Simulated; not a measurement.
**V_Li (+1) in a 64-atom cell of LiF (Fm-3m)**

One charge state (+1) of a vacancy in LiF (Fm-3m), run in a cell of 64 host atoms with 1 Li taken out.

Main program and level: unnamed code; plane-wave PAW DFT, PBEsol; relaxation and single points of a defect supercell at fixed charge in a uniform background.

## 1. The structure

The cell holds 63 atoms: 31 Li and 32 F. Its edges and angles: a = 8.013 Å, b = 8.013 Å, c = 8.013 Å, α = 90.0°, β = 90.0°, γ = 90.0°. It derives from LiF (space group Fm-3m). Nearest the centre at fractional (0.500, 0.500, 0.500): F31 at 2.00 Å, F62 at 2.00 Å, F61 at 2.00 Å, F60 at 2.00 Å, F53 at 2.00 Å, F46 at 2.00 Å, Li19 at 2.83 Å, Li12 at 2.83 Å. The cell carries charge +1.

Coordinates:

```xyz
63
Lattice="8.0132 0.0000 0.0000 0.0000 8.0132 0.0000 0.0000 0.0000 8.0132" Properties=species:S:1:pos:R:3 pbc="T T T"
Li    0.0000    0.0000    0.0000
Li    0.0000    2.0033    2.0033
Li    2.0033    0.0000    2.0033
Li    2.0033    2.0033    0.0000
F     0.0000    0.0000    2.0033
F     0.0000    2.0033    0.0000
F     2.0033    0.0000    0.0000
F     2.0033    2.0033    2.0033
Li    0.0000    0.0000    4.0066
Li    0.0000    2.0033    6.0099
Li    2.0033    0.0000    6.0099
Li    2.0033    2.0033    4.0066
F     0.0000    0.0000    6.0099
F     0.0000    2.0033    4.0066
F     2.0033    0.0000    4.0066
F     2.0033    2.0033    6.0099
Li    0.0000    4.0066    0.0000
Li    0.0000    6.0099    2.0033
Li    2.0033    4.0066    2.0033
Li    2.0033    6.0099    0.0000
F     0.0000    4.0066    2.0033
F     0.0000    6.0099    0.0000
F     2.0033    4.0066    0.0000
F     2.0033    6.0099    2.0033
Li    0.0000    4.0066    4.0066
Li    0.0000    6.0099    6.0099
Li    2.0033    4.0066    6.0099
Li    2.0033    6.0099    4.0066
F     0.0000    4.0066    6.0099
F     0.0000    6.0099    4.0066
F     2.0033    4.0066    4.0066
F     2.0033    6.0099    6.0099
Li    4.0066    0.0000    0.0000
Li    4.0066    2.0033    2.0033
Li    6.0099    0.0000    2.0033
Li    6.0099    2.0033    0.0000
F     4.0066    0.0000    2.0033
F     4.0066    2.0033    0.0000
F     6.0099    0.0000    0.0000
F     6.0099    2.0033    2.0033
Li    4.0066    0.0000    4.0066
Li    4.0066    2.0033    6.0099
Li    6.0099    0.0000    6.0099
Li    6.0099    2.0033    4.0066
F     4.0066    0.0000    6.0099
F     4.0066    2.0033    4.0066
F     6.0099    0.0000    4.0066
F     6.0099    2.0033    6.0099
Li    4.0066    4.0066    0.0000
Li    4.0066    6.0099    2.0033
Li    6.0099    4.0066    2.0033
Li    6.0099    6.0099    0.0000
F     4.0066    4.0066    2.0033
F     4.0066    6.0099    0.0000
F     6.0099    4.0066    0.0000
F     6.0099    6.0099    2.0033
Li    4.0066    6.0099    6.0099
Li    6.0099    4.0066    6.0099
Li    6.0099    6.0099    4.0066
F     4.0066    4.0066    6.0099
F     4.0066    6.0099    4.0066
F     6.0099    4.0066    4.0066
F     6.0099    6.0099    6.0099
```

Known beforehand: the electronic dielectric constant, 2.09, and the static one, 9.46, from a response run on this crystal (DFPT, PBEsol) at that run's own cell.

The cell's shortest repeat is 8.0 Å.

## 2. Geometry, PBEsol

Each atom starts 0.05 Å or so off its site in a random direction: a symmetric start keeps its symmetry, and would miss off-centre moves and Jahn–Teller distortions. Forces are taken at one point at (¼, ¼, ¼). The cell holds 1 electron fewer than the neutral one, with a uniform background that keeps it neutral on the whole.

A first try with fixed occupations did not converge (60 cycles in all, 20 s). This run has a Fermi–Dirac width of 0.01 eV.

Contents of qp1.relax_smeared/input.yaml:

```yaml
crystal:
  lattice:
    - [4.0065877, 0.0, 0.0]
    - [0.0, 4.0065877, 0.0]
    - [0.0, 0.0, 4.0065877]
  atoms:
    - { symbol: Li, position: [0.0, 0.0, 0.0] }
    - { symbol: Li, position: [0.0, 0.5, 0.5] }
    - { symbol: Li, position: [0.5, 0.0, 0.5] }
    - { symbol: Li, position: [0.5, 0.5, 0.0] }
    - { symbol: F, position: [0.0, 0.0, 0.5] }
    - { symbol: F, position: [0.0, 0.5, 0.0] }
    - { symbol: F, position: [0.5, 0.0, 0.0] }
    - { symbol: F, position: [0.5, 0.5, 0.5] }
  supercell: [2, 2, 2]
  defects: [{ vacancy: 56 }]
total_charge: 1
basis:
  ecutwfc: 420
  xc_grid: 2
hamiltonian:
  xc: pbesol
  pseudopotentials: { kind: paw, paw: { folder: soft_1 }, xc_functional: pbe }
kpoints:
  mp_grid: { grid: [1, 1, 1], shift: [0.25, 0.25, 0.25] }
scf:
  occupations: { method: fermi_dirac, width: 0.01 }
  max_iter: 60
output:
  forces: true
  charged_corrections: { epsilon: 2.09, static_epsilon: 9.46 }
relax:
  f_tol: 0.02
  max_steps: 80
  random_displacement: { amplitude: 0.05, seed: 3712 }
checkpoint:
  write: "../qp1.relax_smeared.run"
  compress: false
  write_wavefunctions: true
  write_every: 100000
```

On the command line:

```console
> dft run input.yaml --threads 4 --pin off --max-ram 7536MiB --backend cpu --events-out ev --progress --plain --runs-dir out
```

Numbers of over 12 decimals in the logs are rounded to 6 here.

The program printed:

```text
[... repeated set-up lines and file paths are left out, and long positions are rounded to six places ...]
Engine: dft, aarch64-unknown-linux-gnu
Pseudopotentials: kind: paw
Pseudopotential: Li, paw, valence charge 3, recommended cutoff 420 eV (normal), soft_1/Li.paw
Pseudopotential: F, paw, valence charge 7, recommended cutoff 420 eV (normal), soft_1/F.paw
Functional definition: PBEsol
  exchange = pbesol_x
  correlation = pbesol_c
Crystal: 63 atoms, lattice volume = 514.534 Å³
Basis set: ecut = 420 eV, 10059 PW (Γ), exchange–correlation on 108×108×108 points (8 copies of the dense FFT grid, shifted against one another)
Bands: 221, of which v1, the nominal top of the filled ones, is band 158 counted from 1 (157 counted from 0)
Symmetry: 1 space group operations
k-points: 1
Non-local potential: Li, projectors of the file, l = 0: 3, l = 1: 2, l = 2: 1
Non-local potential: F, projectors of the file, l = 0: 2, l = 1: 2, l = 2: 1
PAW form: soft (Blöchl's): semilocal exchange-correlation on the pseudo side does not see the compensation charge
PAW frozen core: F, regenerated for the run's functional, and the local potential with it (the file was generated under x = pbe(κ = 0.804, μ = 0.219515), c = pbe(β = 0.066725))
PAW one-centre angular grid: Li, 110 points (default); XC on 64 Gauss nodes
PAW one-centre angular grid: F, 110 points (default); XC on 64 Gauss nodes
Initial density: superposition of atomic densities (chi_scale 0.1, normalization cell, long waves kept (reshape's long-wave potential 0.30 eV rms))
Initial wavefunctions: pseudopotential atomic-orbital guess
Functional: x = pbesol(κ = 0.804, μ = 0.123457), c = pbesol(β = 0.046)
SCF iter   1: F=—  HF=-31999.880318 eV  |F-HF|=—  |Δ(HF+E_count)|=         —  Δρ=7.54e-2  dr2=2.39e1  ethr=3.10e-3  ⟨swp⟩=6.0  Hψ=976  notcnv=0  defer=24
preconditioner: auto → Resta (q_TF=auto, 2.515 Å⁻¹)  ε∞=2.8  [insulator: Δε(μ)=0.050 eV  Ē_g=19.264 eV  σ=0.010 eV  W_gap=0.85  n_scr=146 (ndim 8)  ℏωp=26.1 eV  f_vac=0.000  D(μ)=27.58/eV (n_scr^D=250)  ε∞_Penn≈2.8]
SCF iter   2: F=—  HF=-32000.154143 eV  |F-HF|=—  |Δ(HF+E_count)|=   2.74e-1  Δρ=4.60e-2  dr2=8.49e0  ethr=3.10e-3  ⟨swp⟩=2.0  Hψ=274  notcnv=0  defer=55
SCF iter   3: F=—  HF=-32000.430721 eV  |F-HF|=—  |Δ(HF+E_count)|=   2.77e-1  Δρ=2.89e-2  dr2=2.26e0  ethr=2.69e-3  ⟨swp⟩=3.0  Hψ=264  notcnv=0  defer=54
SCF iter   4: F=—  HF=-32000.486311 eV  |F-HF|=—  |Δ(HF+E_count)|=   5.56e-2  Δρ=2.18e-2  dr2=2.60e0  ethr=7.17e-4  ⟨swp⟩=3.0  Hψ=176  notcnv=0  defer=54
SCF iter   5: F=—  HF=-32000.326787 eV  |F-HF|=—  |Δ(HF+E_count)|=   1.60e-1  Δρ=1.47e-2  dr2=8.73e-1  ethr=7.17e-4  ⟨swp⟩=2.0  Hψ=174  notcnv=0  defer=54
SCF iter   6: F=—  HF=-32000.339785 eV  |F-HF|=—  |Δ(HF+E_count)|=   1.30e-2  Δρ=1.28e-2  dr2=6.13e-1  ethr=2.76e-4  ⟨swp⟩=1.0  Hψ=255  notcnv=0  defer=54
SCF iter   7: F=—  HF=-32000.335497 eV  |F-HF|=—  |Δ(HF+E_count)|=   4.29e-3  Δρ=8.94e-3  dr2=3.54e-1  ethr=1.94e-4  ⟨swp⟩=1.0  Hψ=167  notcnv=0  defer=54
SCF iter   8: F=—  HF=-32000.321373 eV  |F-HF|=—  |Δ(HF+E_count)|=   1.41e-2  Δρ=5.94e-3  dr2=1.66e-1  ethr=1.12e-4  ⟨swp⟩=1.0  Hψ=167  notcnv=0  defer=54
SCF iter   9: F=—  HF=-32000.314373 eV  |F-HF|=—  |Δ(HF+E_count)|=   7.00e-3  Δρ=2.98e-3  dr2=4.45e-2  ethr=5.26e-5  ⟨swp⟩=1.0  Hψ=167  notcnv=0  defer=54
SCF iter  10: F=—  HF=-32000.312938 eV  |F-HF|=—  |Δ(HF+E_count)|=   1.43e-3  Δρ=1.91e-3  dr2=1.59e-2  ethr=1.41e-5  ⟨swp⟩=2.0  Hψ=168  notcnv=0  defer=54
SCF iter  11: F=—  HF=-32000.312720 eV  |F-HF|=—  |Δ(HF+E_count)|=   2.18e-4  Δρ=1.24e-3  dr2=5.80e-3  ethr=5.02e-6  ⟨swp⟩=1.0  Hψ=167  notcnv=0  defer=54
SCF iter  12: F=—  HF=-32000.313379 eV  |F-HF|=—  |Δ(HF+E_count)|=   6.59e-4  Δρ=5.12e-4  dr2=1.08e-3  ethr=1.84e-6  ⟨swp⟩=2.0  Hψ=229  notcnv=0  defer=54
SCF iter  13: F=—  HF=-32000.313351 eV  |F-HF|=—  |Δ(HF+E_count)|=   2.85e-5  Δρ=4.22e-4  dr2=6.15e-4  ethr=3.42e-7  ⟨swp⟩=1.0  Hψ=167  notcnv=0  defer=54
SCF iter  14: F=—  HF=-32000.313326 eV  |F-HF|=—  |Δ(HF+E_count)|=   2.49e-5  Δρ=1.66e-4  dr2=1.56e-4  ethr=1.94e-7  ⟨swp⟩=1.0  Hψ=167  notcnv=0  defer=54
SCF iter  15: F=—  HF=-32000.313320 eV  |F-HF|=—  |Δ(HF+E_count)|=   5.69e-6  Δρ=1.20e-4  dr2=5.98e-5  ethr=4.94e-8  ⟨swp⟩=1.0  Hψ=167  notcnv=0  defer=54
SCF iter  16: F=—  HF=-32000.313318 eV  |F-HF|=—  |Δ(HF+E_count)|=   2.60e-6  Δρ=8.12e-5  dr2=2.30e-5  ethr=1.89e-8  ⟨swp⟩=1.0  Hψ=167  notcnv=0  defer=54
SCF iter  17: F=—  HF=-32000.313317 eV  |F-HF|=—  |Δ(HF+E_count)|=   6.35e-7  Δρ=4.65e-5  dr2=1.21e-5  ethr=3.16e-9  ⟨swp⟩=3.0  Hψ=454  notcnv=0
SCF iter  18: F=-32000.313315 eV  HF=-32000.313317 eV  |F-HF|=1.54e-6  |Δ(HF+E_count)|=   3.19e-7  Δρ=1.64e-5  dr2=1.68e-6  ethr=3.16e-9  ⟨swp⟩=2.0  Hψ=384  notcnv=0
SCF 1 converged in 18 iterations: F = -32000.313315 eV  dr2 = 1.68e-6
  greatest PAW one-centre occupation: 1.000 electrons in one spin orbital (limit 2), on the Li atom at site 0 (counted from 0), in its partial waves of l = 0
relax step   1: F+E_penalty+E_count = -32000.31331508 eV  Δ(F+E_penalty+E_count) = +0.000e0 eV  max|allowed force component| = 6.627e-1 eV/Å  Δτ_max = 0.0000 Å  (18 SCF iters, dr2 threshold 1.00e-5 eV, accepted)
[... the SCF cycles and remarks between the steps are left out from here to the last step ...]
relax step   2: F+E_penalty+E_count = -32000.58487098 eV  Δ(F+E_penalty+E_count) = -2.716e-1 eV  max|allowed force component| = 4.087e-1 eV/Å  Δτ_max = 0.0610 Å  (11 SCF iters, dr2 threshold 2.74e-5 eV, accepted)
relax step   3: F+E_penalty+E_count = -32000.88549008 eV  Δ(F+E_penalty+E_count) = -3.006e-1 eV  max|allowed force component| = 6.058e-2 eV/Å  Δτ_max = 0.0918 Å  (14 SCF iters, dr2 threshold 1.04e-5 eV, accepted)
SCF iter   1: F=—  HF=-32000.919054 eV  |F-HF|=—  |Δ(HF+E_count)|=         —  Δρ=7.12e-3  dr2=3.24e-1  ethr=2.20e-4  ⟨swp⟩=4.0  Hψ=458  notcnv=0  defer=45
SCF iter   2: F=—  HF=-32000.896963 eV  |F-HF|=—  |Δ(HF+E_count)|=   2.21e-2  Δρ=2.30e-3  dr2=6.79e-2  ethr=1.03e-4  ⟨swp⟩=1.0  Hψ=255  notcnv=0  defer=54
SCF iter   3: F=—  HF=-32000.891504 eV  |F-HF|=—  |Δ(HF+E_count)|=   5.46e-3  Δρ=1.72e-3  dr2=6.29e-3  ethr=2.15e-5  ⟨swp⟩=2.0  Hψ=175  notcnv=0  defer=54
SCF iter   4: F=—  HF=-32000.891155 eV  |F-HF|=—  |Δ(HF+E_count)|=   3.49e-4  Δρ=1.58e-3  dr2=1.27e-2  ethr=1.99e-6  ⟨swp⟩=3.0  Hψ=294  notcnv=0  defer=54
SCF iter   5: F=—  HF=-32000.890702 eV  |F-HF|=—  |Δ(HF+E_count)|=   4.53e-4  Δρ=7.28e-4  dr2=3.10e-3  ethr=1.99e-6  ⟨swp⟩=1.0  Hψ=167  notcnv=0  defer=54
SCF iter   6: F=—  HF=-32000.890501 eV  |F-HF|=—  |Δ(HF+E_count)|=   2.01e-4  Δρ=1.07e-4  dr2=6.41e-5  ethr=9.82e-7  ⟨swp⟩=1.0  Hψ=167  notcnv=0  defer=54
SCF iter   7: F=—  HF=-32000.891652 eV  |F-HF|=—  |Δ(HF+E_count)|=   1.15e-3  Δρ=9.11e-5  dr2=4.34e-5  ethr=2.03e-8  ⟨swp⟩=2.0  Hψ=388  notcnv=0  defer=54
SCF iter   8: F=—  HF=-32000.891651 eV  |F-HF|=—  |Δ(HF+E_count)|=   6.33e-7  Δρ=4.36e-5  dr2=7.78e-6  ethr=1.37e-8  ⟨swp⟩=1.0  Hψ=167  notcnv=0  defer=54
SCF iter   9: F=—  HF=-32000.891652 eV  |F-HF|=—  |Δ(HF+E_count)|=   1.56e-7  Δρ=1.91e-5  dr2=1.70e-6  ethr=2.46e-9  ⟨swp⟩=1.0  Hψ=167  notcnv=0  defer=54
SCF iter  10: F=—  HF=-32000.891651 eV  |F-HF|=—  |Δ(HF+E_count)|=   7.54e-8  Δρ=7.56e-6  dr2=3.72e-7  ethr=5.38e-10  ⟨swp⟩=1.0  Hψ=167  notcnv=0  defer=54
SCF iter  11: F=—  HF=-32000.891651 eV  |F-HF|=—  |Δ(HF+E_count)|=   3.02e-9  Δρ=6.75e-6  dr2=1.31e-7  ethr=3.16e-11  ⟨swp⟩=3.0  Hψ=472  notcnv=0
SCF iter  12: F=-32000.891651 eV  HF=-32000.891651 eV  |F-HF|=2.87e-8  |Δ(HF+E_count)|=   7.28e-9  Δρ=2.16e-6  dr2=3.15e-8  ethr=3.16e-11  ⟨swp⟩=2.0  Hψ=384  notcnv=0
SCF 4 converged in 12 iterations: F = -32000.891651 eV  dr2 = 3.15e-8
relax step   4: F+E_penalty+E_count = -32000.89165140 eV  Δ(F+E_penalty+E_count) = -6.161e-3 eV  max|allowed force component| = 9.429e-3 eV/Å  Δτ_max = 0.0156 Å  (12 SCF iters, accepted)
NSCF: frozen V_eff on 1 k-points
the band table was solved once a step of the walk had ended and its energy, with any forces and stress, was formed, with the checks that follow a solve (965 applications of the Hamiltonian). They found nothing against the state; [...]
SCF converged after 12 iterations
Free energy (F): -32000.891651 eV
Harris-Foulkes:  -32000.891651 eV  (|F-HF|=2.87e-8)
Internal energy: -32000.853814 eV  (E = F + TS)
E sigma→0 (E₀):  -32000.872733 eV
Entropy (-TS):   -0.037837 eV (-0.601 meV/atom)
Fermi energy:    0.702565 eV
--- Per-component energies (eV) ---
  E_band       = -3716.082173
  E_kinetic    = 6858.909821
  E_local      = -20808.945629  (includes V_loc(G=0)·N_el)
  E_nonlocal   = 2199.361321
  E_hartree    = 7194.364495
  E_xc         = -2723.377498
  E_vxc        = -3517.626279  (∫ρ·V_xc dr)
  E_paw        = -7041.018937  (= ΣΔE_a)
  E_vpaw       = -2836.542199  (= ΣTr[D̂ρ^β])
  E_aug_tail   = 0.030922  (compensation charges beyond the density's cutoff)
  E_ewald      = -17681.536473
  E_core_change = 1.358165  (= ΣΔE_core)
  E_smearing   = -0.037837  (= −TS)
  E_closure    = 0.000000  (closes the sum)
  E_deformation_potential = 15.464402  (in the stress; not in F)
  Σ components = -32000.891651   (vs F -32000.891651, Δ=0.00e0)
--- Forces (eV/Å), atoms counted from 1 ---
  atom   1  Li    -0.00072700    -0.00068205     0.00103360
  atom   2  Li    -0.00772299    -0.00375552    -0.00343514
  [... 9 atoms left out ...]
  atom  12  Li     0.00154194     0.00090160     0.00838453
  [... 6 atoms left out ...]
  atom  19  Li     0.00205390     0.00835486     0.00298722
  [... 11 atoms left out ...]
  atom  31  F      0.00229906     0.00022421    -0.00017981
  [... 10 atoms left out ...]
  atom  42  Li     0.00092288     0.00243829    -0.00038135
  [... 1 atom left out ...]
  atom  44  Li    -0.00028242     0.00155461     0.00059896
  [... 1 atom left out ...]
  atom  46  F      0.00013204     0.00230305    -0.00107580
  [... 6 atoms left out ...]
  atom  53  F     -0.00096665    -0.00059589     0.00185832
  [... 6 atoms left out ...]
  atom  60  F     -0.00033426     0.00024458    -0.00199644
  atom  61  F     -0.00021494    -0.00195320    -0.00040726
  atom  62  F     -0.00240225    -0.00154917    -0.00203119
  [... 1 atom left out ...]
  max |Σ_I F_I| component: 5.99e-5 eV/Å
--- Charged-cell corrections in eV (Makov–Payne, q = +1.000 e, ε = 9.460) ---
  F (periodic)     = -32000.891651  (uncorrected; the corrections below are reported, never added to it)
  E_corr1          = +0.269483  (monopole, q²α_M/2εL)
  F Makov-Payne    = -32000.622169  (F + E_corr1; no measured alignment; for a localised charge, not one spread in a band: unchecked)
  no potential alignment in this run, which stands beside a crystal: run the host's input off dft write-host-input, and read the two finished runs by dft place-levels (neither reads a slab, a wire or a sheet, whose cell leaves a vacuum)
--- Band table (eV) ---
  k-point 0: bands = ["-39.3092", "-39.2932", "-39.2892", "-39.2890", [... 213 left out ...] "17.9004", "17.9007", "18.6050", "18.6055"]
--- Relaxed structure (4 steps of the walk, 4 accepted, 0 SCFs on fresh bases) ---
  F+E_penalty+E_count = -32000.89165140 eV   max|allowed force component| = 9.429e-3 eV/Å
  atoms:
    - { symbol: Li, position: [0.000309, -0.000201, 0.000274] }
    - { symbol: Li, position: [-0.000139, 0.250450, 0.251020] }
    [... 9 atoms left out ...]
    - { symbol: Li, position: [0.256542, 0.256040, 0.500256] }
    [... 6 atoms left out ...]
    - { symbol: Li, position: [0.256502, 0.499738, 0.256468] }
    [... 11 atoms left out ...]
    - { symbol: F, position: [0.238438, 0.499905, 0.500425] }
    [... 10 atoms left out ...]
    - { symbol: Li, position: [0.500282, 0.256466, 0.743539] }
    [... 1 atom left out ...]
    - { symbol: Li, position: [0.743523, 0.256525, 0.500326] }
    [... 1 atom left out ...]
    - { symbol: F, position: [0.500441, 0.237883, 0.500470] }
    [... 6 atoms left out ...]
    - { symbol: F, position: [0.500467, 0.499892, 0.238454] }
    [... 6 atoms left out ...]
    - { symbol: F, position: [0.500184, 0.499636, 0.762185] }
    - { symbol: F, position: [0.500195, 0.761614, 0.500201] }
    - { symbol: F, position: [0.762177, 0.499702, 0.500246] }
    [... 1 atom left out ...]
```

The job ended after 31 s (4 threads of Arm Neoverse V1, shared host; peak memory 0.91 GiB).

Step by step:

```csv
step,energy less that of the first step (eV),largest force component (eV/Å)
1,0.0000,0.6627
2,-0.2716,0.4087
3,-0.5722,0.0606
4,-0.5783,0.0094
```

The atoms that moved most (Å, from the sites as typed, ahead of the random displacement, the mean shift of all atoms taken out):

```csv
atom,dx,dy,dz,length
F46,0.001,-0.095,0.001,0.095
F31,-0.095,0.001,0.001,0.095
F60,-0.001,-0.001,0.095,0.095
F62,0.095,-0.001,-0.001,0.095
F53,0.001,0.001,-0.095,0.095
F61,-0.001,0.095,-0.001,0.095
Li50,0.000,-0.055,0.054,0.077
Li44,-0.054,0.054,0.000,0.077
```

The largest force component ends at 0.0094 eV/Å, within the tolerance of 0.02 eV/Å. The energy fell by 0.58 eV, counted from the randomly displaced start.

Neighbours of the ideal centre at the end:

```csv
atom,distance (Å)
F53,2.096
F31,2.096
F61,2.096
F46,2.100
F62,2.101
F60,2.101
Li50,2.753
Li28,2.754
Li27,2.757
Li51,2.757
Li44,2.759
Li19,2.760
Li42,2.760
Li12,2.762
Li34,2.762
Li57,2.764
```

[end of part 1 of 2]

[Logs are printed without paths, hosts, clocks, repeated set-up lines and the standing remarks that a program may print on its own settings, such as how far it seeks lower states.]

[Hosts, paths, dates, database ids (printed as entryN), source tags and the programs' standing remarks are cut or masked in the printed files.]

[A defect's name tells the site on which it was built; relaxed atoms can leave that site.]

[For some hosts the program warned that the k-mesh of the response run may be too coarse for force constants and the static dielectric constant; such warnings are not shown here.]
